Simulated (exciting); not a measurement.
**Electron–core-hole interaction in the Hf L₃ spectrum of Li2HfO3**

Aim: the Hf L₃ absorption edge of Li2HfO3 with the electron–hole interaction treated explicitly, and what each term of the kernel does.

Calculated with exciting sodium; X-ray absorption, core-level Bethe-Salpeter equation, exchange and statically screened direct term, Tamm-Dancoff, all-electron LAPW+lo LDA.

### 1. Set-up

Symmetry: C2/m, No. 12, monoclinic system. The conventional cell has a = 9.641 Å, b = 4.193 Å, c = 3.208 Å, α = 90.00°, β = 91.24°, γ = 90.00°. Nearest to Hf lie 6 O at 2.10 Å. Nearest to O lie 3 Li at 1.96 to 2.10 Å and 2 Hf at 2.10 Å. Nearest to O lie 2 Hf at 2.10 Å and 4 Li at 2.20 to 2.21 Å. Li has 5 O at 1.96 to 2.21 Å nearest. Farther neighbours and most contacts between anions are not listed.

Coordinates:

```xyz
6
Lattice="4.8206 -2.0964 0.0000 4.8206 2.0964 0.0000 -0.0692 0.0000 3.2072" Properties=species:S:1:pos:R:3 pbc="T T T"
Hf    0.0000    0.0000    0.0000
O     1.3169    0.0000    1.6335
O     4.8206    0.0000    0.0000
O     8.2552    0.0000    1.5737
Li    3.2759    0.0000    1.5805
Li    6.2962    0.0000    1.6267
```

Differences between curves are given as r.m.s. difference over r.m.s. height.

### 2. The self-consistent potential

The species files are the program's own, with muffin-tin radii set in the input.

Contents of input.xml:

```
<input>
  <title>Li2HfO3</title>
  <structure speciespath="." autormt="false" epslat="1.0e-5">
    <crystal>
      <basevect>9.1096992202 -3.9615733188 0.0000000000</basevect>
      <basevect>9.1096992202 3.9615733188 0.0000000000</basevect>
      <basevect>-0.1307264437 0.0000000000 6.0607429459</basevect>
    </crystal>
    <species speciesfile="Hf.xml" rmt="2.228">
      <atom coord="0.0000000000 0.0000000000 0.0000000000"/>
    </species>
    <species speciesfile="O.xml" rmt="1.615">
      <atom coord="0.1402422900 0.1402422900 0.5093301100"/>
      <atom coord="0.5000000000 0.5000000000 0.0000000000"/>
      <atom coord="0.8597577100 0.8597577100 0.4906698900"/>
    </species>
    <species speciesfile="Li.xml" rmt="1.977">
      <atom coord="0.3433117200 0.3433117200 0.4928079300"/>
      <atom coord="0.6566882800 0.6566882800 0.5071920700"/>
    </species>
  </structure>
  <groundstate do="fromscratch" xctype="LDA_PW" ngridk="4 4 4" rgkmax="7" gmaxvr="14" nempty="8" swidth="0.001" maxscl="100" epsengy="1e-5"/>
</input>
```

Command:

```console
$ OMP_NUM_THREADS=1 mpirun -n 4 exciting
```

Numbers of over 12 decimals in the logs are rounded to 6 here.

Log:

```text
EXCITING SODIUM started
********************************************************************************
* Ground-state run starting from atomic densities                              *
********************************************************************************
+ Starting initialization                                                      +
[... lattice and species ...]
 Spin treatment                             :    spin-unpolarised
 Number of Bravais lattice symmetries       :       4
[...]
+ Self-consistent loop stopped                                                 +
 STATE.OUT is written
********************************************************************************
* Groundstate module stopped                                                   *
********************************************************************************
 Total time spent (seconds)                 :        79.34
- CAUTION! Warnings have been written in file WARNING.OUT !                    -
| EXCITING SODIUM stopped                                                      =
[key lines of the parts left out:]
Total energy                               :    -15328.48649702
Fermi energy                               :         0.19488632
```

Wall time 81 s (4 MPI ranks of Intel Xeon at 2.70GHz, shared host).

The warnings file holds hints only, no warning.

The mesh shows a gap of 3.91 eV. Core levels (Dirac, from the valence top):

```
atom  level  energy (eV)
  Hf  3s1/2      -2529.4
  Hf  3p1/2      -2308.7
  Hf  3p3/2      -2053.6
  Hf  3d3/2      -1678.7
  Hf  3d5/2      -1623.0
  Hf  4s1/2       -503.1
  Hf  4p1/2       -412.7
  Hf  4p3/2       -354.1
  Hf  4d3/2       -205.3
  Hf  4d5/2       -194.5
   O  1s1/2       -499.6
```

### 3. A richer basis for the empty states

Each species file gets more local orbitals, built from u and its energy derivative at 0.15 Ha and u at 0.9 Ha.

input.xml is that of step 2.

Contents of SPECIES.xml, added lines:

```
<lo l="L">  <!-- L = 0, 1, 2, and 3 from Cs on -->
  <wf matchingOrder="0" trialEnergy="0.1500" searchE="false"/>
  <wf matchingOrder="1" trialEnergy="0.1500" searchE="false"/>
  <wf matchingOrder="0" trialEnergy="0.9000" searchE="false"/>
</lo>
```

Command:

```console
$ OMP_NUM_THREADS=1 mpirun -n 4 exciting
```

Log:

```text
EXCITING SODIUM started
********************************************************************************
* Ground-state run starting from atomic densities                              *
********************************************************************************
+ Starting initialization                                                      +
[... lattice and species ...]
 Spin treatment                             :    spin-unpolarised
 Number of Bravais lattice symmetries       :       4
[...]
+ Self-consistent loop stopped                                                 +
 STATE.OUT is written
********************************************************************************
* Groundstate module stopped                                                   *
********************************************************************************
 Total time spent (seconds)                 :        99.53
- CAUTION! Warnings have been written in file WARNING.OUT !                    -
| EXCITING SODIUM stopped                                                      =
[key lines of the parts left out:]
Total energy                               :    -15328.48807804
Fermi energy                               :         0.19527165
```

Elapsed: 1.7 min, on 4 MPI ranks.

Against the first ground state the total energy moves by -7 meV an atom and the gap by 0.00 eV.

### 4. Screening, kernels and BSE for Hf atom 1

The absorber has 6 O at 2.10 Å (octahedral, site symmetry 2/m).

input.xml: that of step 3 with these lines changed.

```diff
@@ -21,3 +21,19 @@
   </structure>
-  <groundstate do="fromscratch" xctype="LDA_PW" ngridk="4 4 4" rgkmax="7" gmaxvr="14" nempty="8" swidth="0.001" maxscl="100" epsengy="1e-5"/>
+  <groundstate do="skip" xctype="LDA_PW" ngridk="4 4 4" rgkmax="7" gmaxvr="14" nempty="8" swidth="0.001" maxscl="100" epsengy="1e-5"/>
+  <xs xstype="BSE" ngridk="3 3 4" ngridq="3 3 4" vkloff="0.097 0.273 0.493" rgkmax="7" nempty="33" gqmax="3" lmaxapwwf="5" lmaxemat="3" broad="0.08820" tevout="true">
+    <energywindow intv="346.633 348.250" points="439"/>
+    <screening screentype="full" nempty="54"/>
+    <BSE xas="true" xasspecies="1" xasatom="1" xasedge="L3" bsetype="singlet" nstlxas="1 29"/>
+    <qpointset>
+      <qpoint>0 0 0</qpoint>
+    </qpointset>
+    <plan>
+      <doonly task="xsgeneigvec"/>
+      <doonly task="writepmatxs"/>
+      <doonly task="scrgeneigvec"/>
+      <doonly task="scrwritepmat"/>
+      <doonly task="screen"/>
+      <doonly task="scrcoulint"/>
+    </plan>
+  </xs>
 </input>
```

Contents of input.xml for the exchange start (cutoff and plan only):

```
  gqmax="2"
  <plan>
    <doonly task="exccoulint"/>
  </plan>
```

Contents of input.xml for the last start (plan only):

```
  <plan>
    <doonly task="bse"/>
  </plan>
```

Command:

```console
$ OMP_NUM_THREADS=1 mpirun -n 4 exciting
$ OMP_NUM_THREADS=1 mpirun -n 4 exciting
$ OMP_NUM_THREADS=4 exciting
```

Log:

```text
| EXCITING SODIUM started for task xsgeneigvec ( 301)                          =
One-shot GS runs for BSE calculations
One-shot GS runs for k+qmt/2 grids
Info(xsgeneigvec): Generating eigenvectors for Q-point      1
Info(xsgeneigvec): Generation of eigenvectors finished
| EXCITING SODIUM started for task writepmatxs ( 320)                          =
Info(writepmatxs): Momentum matrix elements finished
| EXCITING SODIUM started for task scrgeneigvec ( 401)                         =
One-shot GS runs for BSE calculations
One-shot GS runs for k+qmt/2 grids
[...]
Info(setup_bse_block): Setting up RR part of hamiltonian
Info(setup_bse_block): Singlet spin state
Info(bse): Diagonalizing RR Hamiltonian (TDA)
Info(bse): Invoking Lapack routine ZHEEVR
      4176 eigen solutions found in the interval:
         i1=       1 i2=    4176
Info(bse): Writing excition energies and oscillator strengths to text file.
Info(makespectrum_dist): Making spectrum using formula for coupling with time reversed AR basis.
Info(makespectrum_dist): Using formalism for vanishing momentum transfer.
Info(writederived): Writing quantities derived from the macroscopic dielectric function.
Info(bselauncher): Spectrum finished for iqmt=  1
Info(bselauncher): All done for BSE type singlet
```

Elapsed: 25 min, on 4 MPI ranks.

Wall time by task: xsgeneigvec 14 s, writepmatxs 16 s, scrgeneigvec 10 s, scrwritepmat 6.8 s, screen 8.1 min, scrcoulint 6.6 min, exccoulint 8 min, bse 95 s.

The Hf L₃ spectrum of Hf atom 1 (energy from the Kohn–Sham onset, core level to the lowest empty state found on the meshes used, 9444.35 eV; the ground-state mesh sets it, and the shifted mesh has its lowest transition 0.38 eV above it; Im ε scaled to the maximum of the singlet run; cut below the end of the band set):

```
E (eV)  isotropic  ε ∥ x  ε ∥ y  ε ∥ z
 -11.5       0.08   0.08   0.08   0.08
 -11.0       0.09   0.09   0.09   0.08
 -10.5       0.09   0.10   0.09   0.09
 -10.0       0.10   0.11   0.10   0.10
  -9.5       0.12   0.12   0.12   0.11
  -9.0       0.13   0.13   0.13   0.13
  -8.5       0.15   0.15   0.15   0.14
  -8.0       0.17   0.17   0.17   0.16
  -7.5       0.19   0.20   0.19   0.19
  -7.0       0.22   0.23   0.22   0.22
  -6.5       0.26   0.27   0.26   0.25
  -6.0       0.31   0.32   0.31   0.30
  -5.5       0.37   0.38   0.37   0.35
  -5.0       0.45   0.46   0.45   0.43
  -4.5       0.54   0.56   0.54   0.52
  -4.0       0.65   0.67   0.66   0.62
  -3.5       0.78   0.80   0.78   0.75
  -3.0       0.89   0.91   0.90   0.86
  -2.5       0.97   0.98   0.99   0.95
  -2.0       1.00   0.99   1.02   0.99
  -1.5       0.98   0.96   1.00   0.99
  -1.0       0.95   0.92   0.97   0.97
  -0.5       0.93   0.89   0.94   0.95
   0.0       0.92   0.89   0.92   0.95
   0.5       0.92   0.89   0.91   0.96
   1.0       0.91   0.89   0.89   0.95
   1.5       0.88   0.87   0.86   0.92
   2.0       0.83   0.82   0.80   0.87
   2.5       0.76   0.75   0.73   0.79
   3.0       0.68   0.67   0.66   0.70
   3.5       0.60   0.60   0.59   0.62
   4.0       0.53   0.53   0.53   0.54
   4.5       0.48   0.47   0.48   0.48
   5.0       0.43   0.42   0.44   0.42
   5.5       0.39   0.38   0.40   0.38
   6.0       0.35   0.35   0.37   0.34
   6.5       0.33   0.33   0.34   0.31
   7.0       0.31   0.31   0.31   0.29
   7.5       0.29   0.30   0.29   0.27
   8.0       0.27   0.29   0.28   0.26
   8.5       0.26   0.27   0.26   0.24
   9.0       0.25   0.26   0.25   0.23
   9.5       0.24   0.25   0.24   0.23
  10.0       0.23   0.23   0.23   0.22
  10.5       0.22   0.23   0.23   0.22
  11.0       0.22   0.22   0.22   0.22
  11.5       0.22   0.21   0.22   0.22
  12.0       0.21   0.21   0.21   0.21
  12.5       0.21   0.21   0.21   0.21
  13.0       0.20   0.20   0.20   0.21
  13.5       0.20   0.20   0.19   0.21
  14.0       0.20   0.20   0.19   0.20
  14.5       0.19   0.20   0.18   0.20
  15.0       0.19   0.20   0.18   0.19
  15.5       0.19   0.19   0.18   0.19
  16.0       0.18   0.19   0.17   0.18
  16.5       0.18   0.18   0.17   0.18
  17.0       0.17   0.18   0.16   0.17
  17.5       0.16   0.17   0.16   0.16
  18.0       0.16   0.17   0.16   0.16
  18.5       0.16   0.16   0.15   0.16
  19.0       0.16   0.16   0.15   0.15
  19.5       0.15   0.15   0.15   0.15
  20.0       0.15   0.15   0.15   0.15
  20.5       0.15   0.15   0.15   0.14
  21.0       0.15   0.14   0.15   0.14
  21.5       0.15   0.14   0.15   0.14
```

Maxima (height): -2.0 eV (1.00).

The Hamiltonian has 4176 rows. The lowest groups of eigenvalues and the brightest ones, on the scale above (the program counts from the shifted mesh's onset, 0.38 eV higher). Core spinors bring spin-forbidden partners, so dark means forbidden by spin or by symmetry, and the shifted mesh splits states that symmetry would keep together:

```
energy (eV)  states within 10 meV  relative strength
     -2.508                     4               0.98
     -2.427                     4               0.96
     -2.183                     4               1.00
     -0.398                     4             1.0e-4
     -0.160                     4              0.031
     -0.092                     4             2.4e-4
      1.068                     4               0.25
      1.117                     4               0.32
      1.408                     4               0.18
      1.564                     8               0.22
```

### 5. Independent particles

input.xml: that of step 4 with these lines changed.

```diff
@@ -25,3 +25,3 @@
     <screening screentype="full" nempty="54"/>
-    <BSE xas="true" xasspecies="1" xasatom="1" xasedge="L3" bsetype="singlet" nstlxas="1 29"/>
+    <BSE xas="true" xasspecies="1" xasatom="1" xasedge="L3" bsetype="IP" nstlxas="1 29"/>
     <qpointset>
@@ -30,8 +30,3 @@
     <plan>
-      <doonly task="xsgeneigvec"/>
-      <doonly task="writepmatxs"/>
-      <doonly task="scrgeneigvec"/>
-      <doonly task="scrwritepmat"/>
-      <doonly task="screen"/>
-      <doonly task="scrcoulint"/>
+      <doonly task="bse"/>
     </plan>
```

Command:

```console
$ OMP_NUM_THREADS=4 exciting
```

Log:

```text
| EXCITING SODIUM started for task bse ( 445)                                  =
Info(bselauncher): Init time:    1.968756
Info(bselauncher): Setting up and diagonalizing BSE Hamiltonian.
Info(bselauncher): Using momentum transfer vectors from list :   1 to  1
Info(bselauncher): Distributing qmt-points over   1 processes.
Info(bselauncher): BSE type: IP
Info(bselauncher): Momentum transfer list index: iqmt=  1
Info(bselauncher): Momentum transfer: vqmtl=   0.000   0.000   0.000
Info(bse): Inspecting occupations...
Info(setranges_modxs): Number of non-reduced k-points:       36
[...]
highest unoccupied state:  54
  Opening gap with a scissor of:      0.000/H      0.000/eV
Info(select_transitions): Number of participating transitions:    4176
Info(bse): Selecting transitions...
Info(bse):bsegap (eV):  9444.731365
Info(bse): IP requested, nothing much to do
Info(bse): Writing excition energies and oscillator strengths to text file.
Info(makespectrum_dist): Making spectrum using formula for coupling with time reversed AR basis.
Info(makespectrum_dist): Using formalism for vanishing momentum transfer.
Info(writederived): Writing quantities derived from the macroscopic dielectric function.
Info(bselauncher): Spectrum finished for iqmt=  1
Info(bselauncher): All done for BSE type IP
```

Wall time 4.5 s (4 threads).

Maxima (height): 2.6 eV (0.83) and 6.5 eV (0.78). The spectrum differs from the singlet run by 65 % r.m.s. Moving the earlier curve by +5.0 eV leaves 14 %. The highest maximum lies at 2.6 eV (0.83), against -2.0 eV (1.00).

### 6. Exchange alone

input.xml: that of step 5 with these lines changed.

```diff
@@ -25,3 +25,3 @@
     <screening screentype="full" nempty="54"/>
-    <BSE xas="true" xasspecies="1" xasatom="1" xasedge="L3" bsetype="IP" nstlxas="1 29"/>
+    <BSE xas="true" xasspecies="1" xasatom="1" xasedge="L3" bsetype="RPA" nstlxas="1 29"/>
     <qpointset>
```

Command:

```console
$ OMP_NUM_THREADS=4 exciting
```

Log:

```text
| EXCITING SODIUM started for task bse ( 445)                                  =
Info(bselauncher): Init time:    2.229480
Info(bselauncher): Setting up and diagonalizing BSE Hamiltonian.
Info(bselauncher): Using momentum transfer vectors from list :   1 to  1
Info(bselauncher): Distributing qmt-points over   1 processes.
Info(bselauncher): BSE type: RPA
Info(bselauncher): Momentum transfer list index: iqmt=  1
Info(bselauncher): Momentum transfer: vqmtl=   0.000   0.000   0.000
Info(bse): Inspecting occupations...
Info(setranges_modxs): Number of non-reduced k-points:       36
[...]
Info(setup_bse_block): Setting up RR part of hamiltonian
Info(setup_bse_block): Using RPA approximation
Info(bse): Diagonalizing RR Hamiltonian (TDA)
Info(bse): Invoking Lapack routine ZHEEVR
      4176 eigen solutions found in the interval:
         i1=       1 i2=    4176
Info(bse): Writing excition energies and oscillator strengths to text file.
Info(makespectrum_dist): Making spectrum using formula for coupling with time reversed AR basis.
Info(makespectrum_dist): Using formalism for vanishing momentum transfer.
Info(writederived): Writing quantities derived from the macroscopic dielectric function.
Info(bselauncher): Spectrum finished for iqmt=  1
Info(bselauncher): All done for BSE type RPA
```

Wall time 93 s (4 threads).

Maxima (height): 2.6 eV (0.83) and 6.5 eV (0.78). The spectrum is that of the independent-particle run within 1 %.

### 7. Direct term alone

input.xml: that of step 6 with these lines changed.

```diff
@@ -25,3 +25,3 @@
     <screening screentype="full" nempty="54"/>
-    <BSE xas="true" xasspecies="1" xasatom="1" xasedge="L3" bsetype="RPA" nstlxas="1 29"/>
+    <BSE xas="true" xasspecies="1" xasatom="1" xasedge="L3" bsetype="triplet" nstlxas="1 29"/>
     <qpointset>
```

Command:

```console
$ OMP_NUM_THREADS=4 exciting
```

Log:

```text
| EXCITING SODIUM started for task bse ( 445)                                  =
Info(bselauncher): Init time:    1.605672
Info(bselauncher): Setting up and diagonalizing BSE Hamiltonian.
Info(bselauncher): Using momentum transfer vectors from list :   1 to  1
Info(bselauncher): Distributing qmt-points over   1 processes.
Info(bselauncher): BSE type: triplet
Info(bselauncher): Momentum transfer list index: iqmt=  1
Info(bselauncher): Momentum transfer: vqmtl=   0.000   0.000   0.000
Info(bse): Inspecting occupations...
[...]
Info(setup_bse_block): Setting up RR part of hamiltonian
Info(setup_bse_block): Triplet spin state
Info(bse): Diagonalizing RR Hamiltonian (TDA)
Info(bse): Invoking Lapack routine ZHEEVR
      4176 eigen solutions found in the interval:
         i1=       1 i2=    4176
Info(bse): Writing excition energies and oscillator strengths to text file.
Info(makespectrum_dist): Making spectrum using formula for coupling with time reversed AR basis.
Info(makespectrum_dist): Using formalism for vanishing momentum transfer.
Info(writederived): Writing quantities derived from the macroscopic dielectric function.
Info(bselauncher): Spectrum finished for iqmt=  1
Info(bselauncher): All done for BSE type triplet
```

The job ended after 88 s (4 threads).

Maxima (height): -2.0 eV (1.00). The spectrum is that of the singlet run within 1 %.

(Continued in part 2 of 2.)

[Banner, clock and machine lines of the logs are left out without a mark of their own.]

[Logs are printed without paths, hosts, clocks, repeated set-up lines and the standing remarks that a program may print on its own settings, such as how far it seeks lower states.]

[Hosts, paths, dates, database ids (printed as entryN), source tags and the programs' standing remarks are cut or masked in the printed files.]
